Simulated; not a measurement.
# SnO2: deformation potentials from strained cells

What does a small strain do to the gap and valleys of SnO2? The cell was relaxed beforehand at this level; its volume lies 3.6 % under that of the starting entry.

Calculated with an electronic-structure code; DFT PBEsol, scalar-relativistic, plane waves, PAW; PAW set soft_1.

**1. The starting structure**

It takes space group P4_2/mnm (No. 136, tetragonal). Conventional cell: a = 4.769 Å, b = 4.769 Å, c = 3.211 Å, α = 90.00°, β = 90.00°, γ = 90.00°. Sn has 6 O at 2.07 Å nearest. Nearest to O lie 3 Sn at 2.07 Å. Farther neighbours and most contacts between anions are not listed. That group holds within 0.01 Å; judged at 0.001 Å it is Imma (No. 74).

**2. Tight relaxation**

The runs that follow take small differences, which need a base closer to rest than an ordinary relaxation gives.

Input file input.yaml:

```yaml
crystal:
  lattice:
    - [-3.2109321115, 3.3722387356, 3.3722292744]
    - [3.2109321115, -3.3722387356, 3.3722292744]
    - [3.2109321115, 3.3722387356, -3.3722292744]
  atoms:
    - { symbol: Sn, position: [0.999916202, 0.249916202, 0.75] }
    - { symbol: Sn, position: [8.3798e-05, 0.750083798, 0.25] }
    - { symbol: Sn, position: [0.5, 0.5, 0.5] }
    - { symbol: Sn, position: [0.5, 0.0, 0.0] }
    - { symbol: O, position: [0.1937017166, 0.1937708778, 0.5000691612] }
    - { symbol: O, position: [0.6938113607, 0.7501102252, 0.9437011355] }
    - { symbol: O, position: [0.1937017166, 0.6936325554, 0.9999308388] }
    - { symbol: O, position: [0.3064090896, 0.7501102252, 0.5562988645] }
    - { symbol: O, position: [0.6935909104, 0.2498897748, 0.4437011355] }
    - { symbol: O, position: [0.3061886393, 0.2498897748, 0.0562988645] }
    - { symbol: O, position: [0.8062982834, 0.3063674446, 6.91612e-05] }
    - { symbol: O, position: [0.8062982834, 0.8062291222, 0.4999308388] }
kpoints:
  mp_grid: { grid: [6, 6, 6] }
hamiltonian:
  xc: pbesol
  pseudopotentials: { kind: paw, paw: { folder: soft_1 }, xc_functional: pbe }
scf:
  occupations: { method: fixed }
output:
  forces: true
  stress: true
  eigenvalues: true
basis:
  ecutwfc: 600.0
relax:
  adjacent_minimum: "off"
  f_tol: 0.001
  max_steps: 60
  cell: { stress_tol: 0.01 }
```

Command:

```
dft run input.yaml --threads 4 --pin off --max-ram 16384MiB --backend cpu --events-out ev --progress --plain --runs-dir out
```

Numbers of over 12 decimals in the logs are rounded to 6 here.

Output:

```text
Engine: dft, aarch64-unknown-linux-gnu
Pseudopotentials: kind: paw
Pseudopotential: Sn, paw, valence charge 14, recommended cutoff 420 eV (normal), soft_1/Sn.paw
Pseudopotential: O, paw, valence charge 6, recommended cutoff 420 eV (normal), soft_1/O.paw
Functional definition: PBEsol
  exchange = pbesol_x
  correlation = pbesol_c
Crystal: 12 atoms, lattice volume = 146.058 Å³
[...]
- { symbol: O, position: [0.193699, 0.193731, 0.500032] }
    - { symbol: O, position: [0.693745, 0.750046, 0.943699] }
    - { symbol: O, position: [0.193699, 0.693667, 0.999968] }
    - { symbol: O, position: [0.306347, 0.750046, 0.556301] }
    - { symbol: O, position: [0.693653, 0.249954, 0.443699] }
    - { symbol: O, position: [0.306255, 0.249954, 0.056301] }
    - { symbol: O, position: [0.806301, 0.306333, 3.189290454780336e-5] }
    - { symbol: O, position: [0.806301, 0.806269, 0.499968] }
[key lines of the parts left out:]
SCF converged after 6 iterations
Free energy (F): -28286.504356 eV
Fermi energy:    9.127709 eV
P = ⅓ Tr σ = 0.0001 GPa (0.001 kbar)
```

Wall time 35 s (4 threads of Arm Neoverse V2, shared host); peak memory 0.99 GiB.

Little changed from the start: no atom moved by 0.005 Å and no cell edge by 0.1 %.

Numbers from this step:

```
free energy                         : -28286.5044 eV
pressure                            : 8.27e-5 GPa
energy per atom                     : -2357.2087 eV
volume per atom                     : 12.17 Å³/atom
VBM k                               : 0, 0, 0
CBM k                               : 0, 0, 0
gap on the ground-state mesh        : 0.9248 eV
direct gap on the ground-state mesh : 0.9248 eV
```

**3. Effective masses**

Central differences along 13 directions give the curvature at each extremum. Two step lengths are used, which the caption names.

Input file input.yaml:

```yaml
crystal:
  lattice:
    - [-3.2113611903, 3.3719414294, 3.371943563]
    - [3.2113611903, -3.3719414294, 3.371943563]
    - [3.2113611903, 3.3719414294, -3.371943563]
  atoms:
    - { symbol: Sn, position: [0.9999573648, 0.2499573648, 0.75] }
    - { symbol: Sn, position: [4.26352e-05, 0.7500426352, 0.25] }
    - { symbol: Sn, position: [0.5, 0.5, 0.5] }
    - { symbol: Sn, position: [0.5, 0.0, 0.0] }
    - { symbol: O, position: [0.1936991247, 0.1937310176, 0.5000318929] }
    - { symbol: O, position: [0.6937453364, 0.7500460212, 0.9436993152] }
    - { symbol: O, position: [0.1936991247, 0.6936672318, 0.9999681071] }
    - { symbol: O, position: [0.3063467059, 0.7500460212, 0.5563006848] }
    - { symbol: O, position: [0.6936532941, 0.2499539788, 0.4436993152] }
    - { symbol: O, position: [0.3062546636, 0.2499539788, 0.0563006848] }
    - { symbol: O, position: [0.8063008753, 0.3063327682, 3.18929e-05] }
    - { symbol: O, position: [0.8063008753, 0.8062689824, 0.4999681071] }
kpoints:
  mp_grid: { grid: [6, 6, 6] }
hamiltonian:
  xc: pbesol
  pseudopotentials: { kind: paw, paw: { folder: soft_1 }, xc_functional: pbe }
scf:
  occupations: { method: gaussian, width: 0.01 }
  n_extra_bands: 18
output:
  eigenvalues: true
  eigenstates:
    kpoints:
      - [0.0, 0.0, 0.0]
      - [-0.004088832, 0.004088832, 0.004088832]
      - [0.004293289, -0.004293289, 0.004293289]
      - [0.004293292, 0.004293292, -0.004293292]
      - [0.000144573, -0.000144573, 0.005927055]
      - [-0.005927055, 0.005927055, -0.000144573]
      - [0.000144575, 0.005927057, -0.000144575]
      - [-0.005927057, -0.000144575, 0.005927057]
      [... 98 more points cut here ...]
basis:
  ecutwfc: 600.0
checkpoint:
  read: start.run
  write: ck
  compress: false
  write_wavefunctions: false
  write_every: 100000
```

Output:

```text
Warning: checkpoint.read: basis.xc_grid differs: saved 2, current 1 (points along each axis for each point of the dense box; where the key is left out runs that use forces, runs that use the stress, dielectric runs by a finite field, finite-displacement phonons, runs of phonons.displacement_patterns under a GGA or a meta-GGA, phonons by method: dfpt, dielectric runs by the response, runs on support functions, runs on [...]
[...]
--- Band table (eV; the first three rows and the last of 46) ---
  k-point 0: bands = [... 48 lower, 8.3108, 8.3567, 8.3567, 9.1277, 10.0525, 13.6954, 13.6954, 14.9947, ... 14 higher]
  k-point 1: bands = [... 48 lower, 8.2771, 8.3108, 8.3787, 9.0170, 10.8621, 13.8475, 13.9223, 15.0184, ... 14 higher]
  k-point 2: bands = [... 48 lower, 8.2516, 8.3522, 8.4387, 8.8140, 12.2156, 13.9639, 14.4959, 15.1343, ... 14 higher]
  k-point 45: bands = [... 48 lower, 7.8855, 7.8855, 8.2386, 8.2386, 13.6712, 13.6712, 15.0103, 15.0103, ... 14 higher]
[key lines of the parts left out:]
SCF converged after 2 iterations
Free energy (F): -28286.504394 eV
Fermi energy:    9.590121 eV
```

The job ended after 23 s (4 threads; peak memory 1.2 GiB).

This step gave:

| Item | Value |
| --- | --- |
| gap | 0.9248 eV |
| least direct gap at the extrema | 0.9248 eV |

Principal masses from central differences at 0.008 and 0.03 1/Å; none where several bands meet, where no mass tensor could be fitted or where the gap at the point is too small for a parabola. Band extrema:

| band | point | k1 | k2 | k3 | valleys in the zone | degeneracy | E - E_VBM (eV) | direct gap there (eV) | m1 (m_e) | m2 (m_e) | m3 (m_e) | DOS mass of one valley (m_e) | conductivity mass (m_e) | non-parabolicity (1/eV) |
| --- | --- | --- | --- | --- | --- | --- | --- | --- | --- | --- | --- | --- | --- | --- |
| conduction | Γ | 0 | 0 | 0 | 1 | 1 | 0.9248 | 0.9248 | 0.168 | 0.186 | 0.186 | 0.18 | 0.18 | - |
| valence | Γ | 0 | 0 | 0 | 1 | 1 | 0 | 0.9248 | 1.26 | 1.26 | 1.75 | 1.41 | 1.39 | - |

The refined gap is 0.925 eV, within a few meV of the value on the ground-state mesh.

**4. Strained cell: uniform, +0.5 %**

Uniform scaling of the cell gives the volume potentials and the stiffness against it.

The cell differs from the one that the last finished run ended in (a 5.749 → 5.778 Å, b 5.749 → 5.778 Å, c 5.749 → 5.778 Å).

Input file input.yaml:

```yaml
crystal:
  lattice:
    - [-3.2274179963, 3.3888011365, 3.3888032808]
    - [3.2274179963, -3.3888011365, 3.3888032808]
    - [3.2274179963, 3.3888011365, -3.3888032808]
  atoms:
    - { symbol: Sn, position: [0.9999573648, 0.2499573648, 0.75] }
    - { symbol: Sn, position: [4.26352e-05, 0.7500426352, 0.25] }
    - { symbol: Sn, position: [0.5, 0.5, 0.5] }
    - { symbol: Sn, position: [0.5, 0.0, 0.0] }
    - { symbol: O, position: [0.1936991247, 0.1937310176, 0.5000318929] }
    - { symbol: O, position: [0.6937453364, 0.7500460212, 0.9436993152] }
    - { symbol: O, position: [0.1936991247, 0.6936672318, 0.9999681071] }
    - { symbol: O, position: [0.3063467059, 0.7500460212, 0.5563006848] }
    - { symbol: O, position: [0.6936532941, 0.2499539788, 0.4436993152] }
    - { symbol: O, position: [0.3062546636, 0.2499539788, 0.0563006848] }
    - { symbol: O, position: [0.8063008753, 0.3063327682, 3.18929e-05] }
    - { symbol: O, position: [0.8063008753, 0.8062689824, 0.4999681071] }
kpoints:
  mp_grid: { grid: [4, 4, 4] }
hamiltonian:
  xc: pbesol
  pseudopotentials: { kind: paw, paw: { folder: soft_1 }, xc_functional: pbe }
scf:
  occupations: { method: gaussian, width: 0.01 }
  n_extra_bands: 11
output:
  forces: true
  stress: true
  eigenvalues: true
  eigenstates: { kpoints: [[0.0, 0.0, 0.0], [0.0, 0.0, 0.0]] }
  write_potential: true
  volumetric_format: npy
basis:
  ecutwfc: 600.0
relax:
  adjacent_minimum: "off"
  f_tol: 0.002
  max_steps: 30
```

Output:

```text
[...]
- { symbol: O, position: [0.193334, 0.193343, 0.500008] }
    - { symbol: O, position: [0.693345, 0.750011, 0.943334] }
    - { symbol: O, position: [0.193334, 0.693326, 0.999992] }
    - { symbol: O, position: [0.306676, 0.750011, 0.556666] }
    - { symbol: O, position: [0.693324, 0.249989, 0.443334] }
    - { symbol: O, position: [0.306655, 0.249989, 0.056666] }
    - { symbol: O, position: [0.806666, 0.306674, 8.269924694687125e-6] }
    - { symbol: O, position: [0.806666, 0.806657, 0.499992] }
[key lines of the parts left out:]
SCF converged after 2 iterations
Free energy (F): -28286.482973 eV
Fermi energy:    9.289999 eV
P = ⅓ Tr σ = -2.8273 GPa (-28.273 kbar)
```

Run time: 14 s. Hardware: 4 threads; peak memory 0.77 GiB; 52 s of CPU time.

Hardly anything moved in the relaxation; the energy changed by under 0.2 meV an atom.

From the run's Fermi level; bands 1 to 52 are filled. Levels at the listed points:

| k1 | k2 | k3 | band 50 (eV) | band 51 (eV) | band 52 (eV) | band 53 (eV) | band 54 (eV) | band 55 (eV) |
| --- | --- | --- | --- | --- | --- | --- | --- | --- |
| 0 | 0 | 0 | -1.14 | -1.14 | -0.3829 | 0.3829 | 4.056 | 4.056 |
| 0 | 0 | 0 | -1.14 | -1.14 | -0.3829 | 0.3829 | 4.056 | 4.056 |

The pressure is -2.83 GPa.

**5. Strained cell: uniform, -0.5 %**

The same strain reversed: the difference of the two runs gives the linear term.

The cell differs from the one that the last finished run ended in (a 5.778 → 5.720 Å, b 5.778 → 5.720 Å, c 5.778 → 5.720 Å).

input.yaml: that of step 4 with these lines changed.

```diff
@@ -2,5 +2,5 @@
   lattice:
-    - [-3.2274179963, 3.3888011365, 3.3888032808]
-    - [3.2274179963, -3.3888011365, 3.3888032808]
-    - [3.2274179963, 3.3888011365, -3.3888032808]
+    - [-3.1953043844, 3.3550817222, 3.3550838452]
+    - [3.1953043844, -3.3550817222, 3.3550838452]
+    - [3.1953043844, 3.3550817222, -3.3550838452]
   atoms:
```

Output:

```text
[...]
Crystal: 12 atoms, lattice volume = 143.873 Å³
Basis set: ecut = 600 eV, 4857 PW (Γ), exchange–correlation on 96×96×96 points (8 copies of the dense FFT grid, shifted against one another)
Bands: 63, of which v1, the nominal top of the filled ones, is band 52 counted from 1 (51 counted from 0)
Symmetry: 8 space group operations
[...]
- { symbol: O, position: [0.194042, 0.194050, 0.500008] }
    - { symbol: O, position: [0.694055, 0.750013, 0.944042] }
    - { symbol: O, position: [0.194042, 0.694034, 0.999992] }
    - { symbol: O, position: [0.305972, 0.750013, 0.555958] }
    - { symbol: O, position: [0.694028, 0.249987, 0.444042] }
    - { symbol: O, position: [0.305945, 0.249987, 0.055958] }
    - { symbol: O, position: [0.805958, 0.305966, 7.710607642930078e-6] }
    - { symbol: O, position: [0.805958, 0.805950, 0.499992] }
[key lines of the parts left out:]
SCF converged after 2 iterations
Free energy (F): -28286.482624 eV
Fermi energy:    9.897143 eV
P = ⅓ Tr σ = 3.0264 GPa (30.264 kbar)
```

It took 13 s on 4 threads; peak memory 0.76 GiB.

No atom moved by 0.005 Å in the relaxation.

From the run's Fermi level; bands 1 to 52 are filled. Levels at the listed points:

| k1 | k2 | k3 | band 50 (eV) | band 51 (eV) | band 52 (eV) | band 53 (eV) | band 54 (eV) | band 55 (eV) |
| --- | --- | --- | --- | --- | --- | --- | --- | --- |
| 0 | 0 | 0 | -1.329 | -1.329 | -0.544 | 0.544 | 4.156 | 4.156 |
| 0 | 0 | 0 | -1.329 | -1.329 | -0.544 | 0.544 | 4.156 | 4.156 |

The pressure is 3.03 GPa.

**6. Strained cell: along x, +0.5 %**

A stretch along x gives the potentials and stresses for that axis.

The cell differs from the one that the last finished run ended in (a 5.720 → 5.758 Å, b 5.720 → 5.758 Å, c 5.720 → 5.758 Å, α 112.1 → 111.8°).

input.yaml: that of step 5 with these lines changed.

```diff
@@ -2,5 +2,5 @@
   lattice:
-    - [-3.1953043844, 3.3550817222, 3.3550838452]
-    - [3.1953043844, -3.3550817222, 3.3550838452]
-    - [3.1953043844, 3.3550817222, -3.3550838452]
+    - [-3.2274179963, 3.3719414294, 3.371943563]
+    - [3.2274179963, -3.3719414294, 3.371943563]
+    - [3.2274179963, 3.3719414294, -3.371943563]
   atoms:
```

Output:

```text
[...]
Crystal: 12 atoms, lattice volume = 146.783 Å³
Basis set: ecut = 600 eV, 4905 PW (Γ), exchange–correlation on 96×96×96 points (8 copies of the dense FFT grid, shifted against one another)
Bands: 63, of which v1, the nominal top of the filled ones, is band 52 counted from 1 (51 counted from 0)
Symmetry: 8 space group operations
[...]
- { symbol: O, position: [0.193485, 0.193494, 0.500009] }
    - { symbol: O, position: [0.693497, 0.750013, 0.943485] }
    - { symbol: O, position: [0.193485, 0.693475, 0.999991] }
    - { symbol: O, position: [0.306528, 0.750013, 0.556515] }
    - { symbol: O, position: [0.693472, 0.249987, 0.443485] }
    - { symbol: O, position: [0.306503, 0.249987, 0.056515] }
    - { symbol: O, position: [0.806515, 0.306525, 9.341339573060159e-6] }
    - { symbol: O, position: [0.806515, 0.806506, 0.499991] }
[key lines of the parts left out:]
SCF converged after 4 iterations
Free energy (F): -28286.498105 eV
Fermi energy:    9.483162 eV
P = ⅓ Tr σ = -1.1486 GPa (-11.486 kbar)
```

Run time: 11 s. Hardware: 4 threads; peak memory 0.76 GiB; 43 s of CPU time.

Hardly anything moved in the relaxation; the energy changed by under 0.2 meV an atom.

From the run's Fermi level; bands 1 to 52 are filled. Levels at the listed points:

| k1 | k2 | k3 | band 50 (eV) | band 51 (eV) | band 52 (eV) | band 53 (eV) | band 54 (eV) | band 55 (eV) |
| --- | --- | --- | --- | --- | --- | --- | --- | --- |
| 0 | 0 | 0 | -1.187 | -1.187 | -0.4279 | 0.4279 | 4.104 | 4.104 |
| 0 | 0 | 0 | -1.187 | -1.187 | -0.4279 | 0.4279 | 4.104 | 4.104 |

**7. Strained cell: along x, -0.5 %**

The same strain reversed: the difference of the two runs gives the linear term.

The cell differs from the one that the last finished run ended in (a 5.758 → 5.740 Å, b 5.758 → 5.740 Å, c 5.758 → 5.740 Å, α 111.8 → 112.4°, β 108.3 → 108.1°, γ 108.3 → 108.1°).

input.yaml: that of step 6 with these lines changed.

```diff
@@ -2,5 +2,5 @@
   lattice:
-    - [-3.2274179963, 3.3719414294, 3.371943563]
-    - [3.2274179963, -3.3719414294, 3.371943563]
-    - [3.2274179963, 3.3719414294, -3.371943563]
+    - [-3.1953043844, 3.3719414294, 3.371943563]
+    - [3.1953043844, -3.3719414294, 3.371943563]
+    - [3.1953043844, 3.3719414294, -3.371943563]
   atoms:
```

Output:

```text
[...]
Crystal: 12 atoms, lattice volume = 145.322 Å³
Basis set: ecut = 600 eV, 4889 PW (Γ), exchange–correlation on 96×96×96 points (8 copies of the dense FFT grid, shifted against one another)
Bands: 63, of which v1, the nominal top of the filled ones, is band 52 counted from 1 (51 counted from 0)
Symmetry: 8 space group operations
[...]
- { symbol: O, position: [0.193923, 0.193933, 0.500011] }
    - { symbol: O, position: [0.693937, 0.750015, 0.943923] }
    - { symbol: O, position: [0.193923, 0.693912, 0.999989] }
    - { symbol: O, position: [0.306092, 0.750015, 0.556077] }
    - { symbol: O, position: [0.693908, 0.249985, 0.443923] }
    - { symbol: O, position: [0.306063, 0.249985, 0.056077] }
    - { symbol: O, position: [0.806077, 0.306088, 1.0801557856182642e-5] }
    - { symbol: O, position: [0.806077, 0.806067, 0.499989] }
[key lines of the parts left out:]
SCF converged after 4 iterations
Free energy (F): -28286.498277 eV
Fermi energy:    9.698261 eV
P = ⅓ Tr σ = 1.1510 GPa (11.510 kbar)
```

Wall time 11 s (4 threads); peak memory 0.76 GiB.

Hardly anything moved in the relaxation; the energy changed by under 0.2 meV an atom.

From the run's Fermi level; bands 1 to 52 are filled. Levels at the listed points:

| k1 | k2 | k3 | band 50 (eV) | band 51 (eV) | band 52 (eV) | band 53 (eV) | band 54 (eV) | band 55 (eV) |
| --- | --- | --- | --- | --- | --- | --- | --- | --- |
| 0 | 0 | 0 | -1.279 | -1.279 | -0.4966 | 0.4966 | 4.105 | 4.105 |
| 0 | 0 | 0 | -1.279 | -1.279 | -0.4966 | 0.4966 | 4.105 | 4.105 |

**8. Strained cell: along y, +0.5 %**

A stretch along y gives the potentials and stresses for that axis.

The cell differs from the one that the last finished run ended in (a 5.740 → 5.759 Å, b 5.740 → 5.759 Å, c 5.740 → 5.759 Å, γ 108.1 → 108.3°).

input.yaml: that of step 7 with these lines changed.

```diff
@@ -2,5 +2,5 @@
   lattice:
-    - [-3.1953043844, 3.3719414294, 3.371943563]
-    - [3.1953043844, -3.3719414294, 3.371943563]
-    - [3.1953043844, 3.3719414294, -3.371943563]
+    - [-3.2113611903, 3.3888011365, 3.371943563]
+    - [3.2113611903, -3.3888011365, 3.371943563]
+    - [3.2113611903, 3.3888011365, -3.371943563]
   atoms:
```

Output:

```text
[...]
Crystal: 12 atoms, lattice volume = 146.783 Å³
Basis set: ecut = 600 eV, 4937 PW (Γ), exchange–correlation on 96×96×96 points (8 copies of the dense FFT grid, shifted against one another)
Bands: 63, of which v1, the nominal top of the filled ones, is band 52 counted from 1 (51 counted from 0)
Symmetry: 8 space group operations
[...]
- { symbol: O, position: [0.193562, 0.193573, 0.500011] }
    - { symbol: O, position: [0.693702, 0.750016, 0.943686] }
    - { symbol: O, position: [0.193562, 0.693550, 0.999989] }
    - { symbol: O, position: [0.306330, 0.750016, 0.556314] }
    - { symbol: O, position: [0.693670, 0.249984, 0.443686] }
    - { symbol: O, position: [0.306298, 0.249984, 0.056314] }
    - { symbol: O, position: [0.806438, 0.306450, 1.1455558227485563e-5] }
    - { symbol: O, position: [0.806438, 0.806427, 0.499989] }
[key lines of the parts left out:]
SCF converged after 4 iterations
Free energy (F): -28286.498410 eV
Fermi energy:    9.492876 eV
P = ⅓ Tr σ = -0.8838 GPa (-8.838 kbar)
```

The job ended after 11 s (4 threads; peak memory 0.76 GiB).

From the run's Fermi level; bands 1 to 52 are filled. Levels at the listed points:

| k1 | k2 | k3 | band 50 (eV) | band 51 (eV) | band 52 (eV) | band 53 (eV) | band 54 (eV) | band 55 (eV) |
| --- | --- | --- | --- | --- | --- | --- | --- | --- |
| 0 | 0 | 0 | -1.224 | -1.194 | -0.4394 | 0.4394 | 4.069 | 4.093 |
| 0 | 0 | 0 | -1.224 | -1.194 | -0.4394 | 0.4394 | 4.069 | 4.093 |

(Part 1 of 2 ends here.)

[Launcher and loader lines and one remark on files are left out of these logs.]

[Logs are printed without paths, hosts, clocks, repeated set-up lines and the standing remarks that a program may print on its own settings, such as how far it seeks lower states.]

[Hosts, paths, dates, database ids (printed as entryN), source tags and the programs' standing remarks are cut or masked in the printed files.]
